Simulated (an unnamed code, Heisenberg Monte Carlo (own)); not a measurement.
# KNiF3: checking a spin model with pencil and paper

Given the computed couplings of KNiF3, work out by hand what they imply, and check the program's own numbers.

Method: PBEsol with U = 6 eV on Ni d; plane-wave spin-polarised DFT, collinear, PAW, exchange couplings from one run's states; PAW set soft_1, in the unnamed code.

**What experiment says.**

“Incipient geometric lattice instability of cubic fluoroperovskites” (2021, arxiv:2110.13026) quotes from earlier work for KNiF3, cubic perovskite (literature value for the cubic antiferromagnet): ordering temperature (Neel temperature) 244.8 K.

The database entry behind the starting cell differs from later determinations by our own check (about 0.35 % short), so it need not match the best structure at ambient conditions.

In doubt: couplings from runs with rigid moments are approximate, which bears on exchange couplings and what follows from them.

## (1) The starting structure

The structure is cubic, space group Pm-3m (No. 221). The conventional cell has a = 4.000 Å, b = 4.000 Å, c = 4.000 Å, α = 90.00°, β = 90.00°, γ = 90.00°. Nearest to K lie 12 F at 2.83 Å. Nearest to Ni lie 6 F at 2.00 Å. Nearest to F lie 2 Ni at 2.00 Å and 4 K at 2.83 Å. Farther neighbours and most contacts between anions are not listed.

## (2) Given

File input.yaml:

```yaml
crystal:
  lattice:
    - [8.0, 0.0, 0.0]
    - [4.0, 4.0, 0.0]
    - [4.0, 0.0, 4.0]
  atoms:
    - { symbol: K, position: [0.0, 0.0, 0.0] }
    - { symbol: K, position: [0.5, 0.0, 0.0] }
    - { symbol: Ni, position: [0.75, 0.5, 0.5], spin: 1.7 }
    - { symbol: Ni, position: [0.25, 0.5, 0.5], spin: -1.7 }
    - { symbol: F, position: [0.0, 0.5, 0.0] }
    - { symbol: F, position: [0.5, 0.5, 0.0] }
    - { symbol: F, position: [0.5, 0.5, 0.5] }
    - { symbol: F, position: [0.0, 0.5, 0.5] }
    - { symbol: F, position: [0.0, 0.0, 0.5] }
    - { symbol: F, position: [0.5, 0.0, 0.5] }
magnetization:
  spin_polarized: true
kpoints:
  mp_grid: { grid: [4, 8, 8] }
  band_path:
    path:
      - [0.0, 0.0, 0.0]
      - [0.0, 0.5, 0.0]
      - [0.25, 0.625, 0.25]
      - [0.75, 0.75, 0.375]
      - [0.0, 0.0, 0.0]
      - [0.5, 0.5, 0.5]
      - [0.5, 0.75, 0.25]
    npoints: 11
hamiltonian:
  xc: pbesol
  hubbard:
    sites: [{ species: Ni, l: d, u_eff: 6.0, starting_ns: occupation_matrices }]
    projectors: ortho-atomic
  pseudopotentials: { kind: paw, paw: { folder: soft_1 }, xc_functional: pbe }
scf:
  occupations: { method: fermi_dirac, width: 0.05 }
  lower_state_search: "off"
output:
  write_bands: true
  eigenstates:
    nscf_kmesh: { grid: [4, 8, 8] }
    top_band: c96
    exchange_couplings: { magnetic: [{ species: Ni }] }
checkpoint:
  read: ground.run
```

On the command line:

```
> dft run input.yaml --threads 4 --pin off --max-ram 8192MiB --backend cpu --events-out ev --progress --plain --runs-dir out
```

Numbers of over 12 decimals in the logs are rounded to 6 here.

The log of the run:

```text
[...]
k-point 0 ↑: bands = [... 44 lower, 3.6630, 3.7767, 3.7767, 3.7767, 9.7028, 9.7028, 10.0562, 13.8159, ... 8 higher]
  k-point 1 ↑: bands = [... 44 lower, 3.7502, 3.7535, 3.7644, 3.7644, 9.6111, 9.7030, 10.3617, 13.9238, ... 8 higher]
  k-point 2 ↑: bands = [... 44 lower, 3.6616, 3.6995, 3.7888, 3.7888, 9.4007, 9.7036, 11.1903, 14.0346, ... 8 higher]
  k-point 18 ↓: bands = [... 44 lower, 3.6621, 3.6621, 3.9982, 3.9982, 9.5016, 9.5016, 12.5107, 12.6121, ... 8 higher]
Occupation matrices written to <dir>
[key lines of the parts left out:]
SCF converged after 11 iterations
Magnetization: 0.0000 μB (48.0000 up, 48.0000 down)
Free energy (F): -19447.833923 eV
Fermi energy:    6.618986 eV
```

The job ended after 1.8 min (4 threads of Intel Xeon Platinum 8488C (Sapphire Rapids), shared host; peak memory 2.1 GiB).

This run about the antiferromagnetic state, at constrained moments, gave the couplings below. The convention is E = −Σ J_ij e_i·e_j over ordered pairs of unit vectors, so every pair counts twice and J > 0 favours parallel moments. The Ni atoms that carry the moments see the same couplings, so one of them stands for all; s is +1 for neighbours whose moment is parallel in this state and −1 for opposed ones.

```
distance (Å)  neighbours z   s  J (meV)
        4.00             6  -1    -5.87
        5.66            12  +1  -0.0993
```

Shells beyond 5.66 Å are left out: from this cut on the running sum stays, over the next shells, within 2.5 % of the sum out to 11.3 Å, so closeness to the program's value is partly built in; the exercise shows the formula.

## (3) Mean-field temperature

In mean field each spin sees h = 2 J₀ m along its own direction, with J₀ = Σ z s J (the 2 comes from counting each pair twice). For classical unit spins m = coth x − 1/x with x = h/k_BT, which is x/3 for small x, so order sets in at k_BT = 2 J₀/3.

| distance (Å) | z × s × J | term (meV) | running J₀ (meV) | 2 J₀/3k_B (K) |
| --- | --- | --- | --- | --- |
| 4.00 | 6 × (-1) × (-5.87) | 35.2 | 35.2 | 272 |
| 5.66 | 12 × (+1) × (-0.0993) | -1.19 | 34.0 | 263 |

With k_B = 0.08617 meV/K: T = 2 × 34.03 / (3 × 0.08617) = 263 K. The program, summing all shells, gives 267 K.

## (4) A check against total energies

The energy of a collinear order is −Σ z s J a spin, with the signs s of that order. Summed by program over every pair out to 11.3 Å, against the free energies of self-consistent runs at a smearing of 0.05 eV (meV a magnetic atom, above «antiferro q=(1/2,1/2,1/2) +−»; q in fractions of the reciprocal vectors of the smallest cell):

| typed order | from the couplings | self-consistent | largest moment (μB) |
| --- | --- | --- | --- |
| antiferro q=(0,1/2,1/2) +− | 21.9 | 22.5 | 1.73 |
| antiferro q=(0,0,1/2) +− | 45.4 | 46.5 | 1.75 |
| ferro + | 70.5 | 72.8 | 1.76 |

## (5) Results

```
J₀ from the table                     : 34.0 meV
mean-field temperature by hand        : 263 K
mean-field temperature of the program : 267 K
```

In words: The table gives J₀ = 34.0 meV and a mean-field temperature of 263 K, 1.3 % from the program's value. Summed by distance, the neighbours at 4.00 Å support the order most, with 35.2 meV. The couplings miss the energies of the other orders by up to 3 %; leaving out the last 1 Å of pairs moves the sums by under 0.01 meV. Fluctuations lower the estimate: 175 K by Tyablikov, 177 K by Monte Carlo (own code), smoothed heat-capacity peak and 195 K by its susceptibility peak, against 267 K in mean field.

What this leaves open: The temperatures are classical; the common factor (S+1)/S = 2 would raise each of them, so which level comes nearest to experiment can rest on a cancellation. On simple test lattices, Monte Carlo cells of this size put the heat-capacity peak about 5 % under the transition. In sibling runs with other settings (the kind of rotation, the Hubbard U and strain; 1 of 12 at rigid moments) the mean-field temperature, where this order stays the lowest by its couplings, runs from 159 to 716 K. This exercise is set only for crystals whose listed pairs give the program's mean-field value within 4 %, so that agreement is no test of the method. Temperatures are for classical spins of fixed length. The cell is a database entry; whether it is the phase that this substance takes at low temperature was not checked, so the results belong to this structure alone. The program's own search for lower states was off in the run that this rests on.

Comparison with the measured values:

```
                quantity  measured  mean field, by hand      Tyablikov  Monte Carlo (own code), smoothed heat-capacity peak  its susceptibility peak
ordering temperature (K)     244.8         263 (+7.5 %)  175 (-28.6 %)                                        177 (-27.6 %)            195 (-20.2 %)
```

Measured values from arxiv:2110.13026 (2021).

Verdict: For the ordering temperature, of the levels listed nearest comes mean field, by hand (+7.5 %) and farthest Tyablikov (-28.6 %). No cell relaxation is part of this session.

[Logs and program files are shortened in this print: banners, set-up blocks, solver, clock and traceback lines can be left out without a mark of their own.]

[Logs are printed without paths, hosts, clocks, repeated set-up lines and the standing remarks that a program may print on its own settings, such as how far it seeks lower states.]

[Hosts, paths, dates, database ids (printed as entryN), source tags and the programs' standing remarks are cut or masked in the printed files.]

[Where a cell is said to come from a database of computed structures, the database is the Materials Project.]
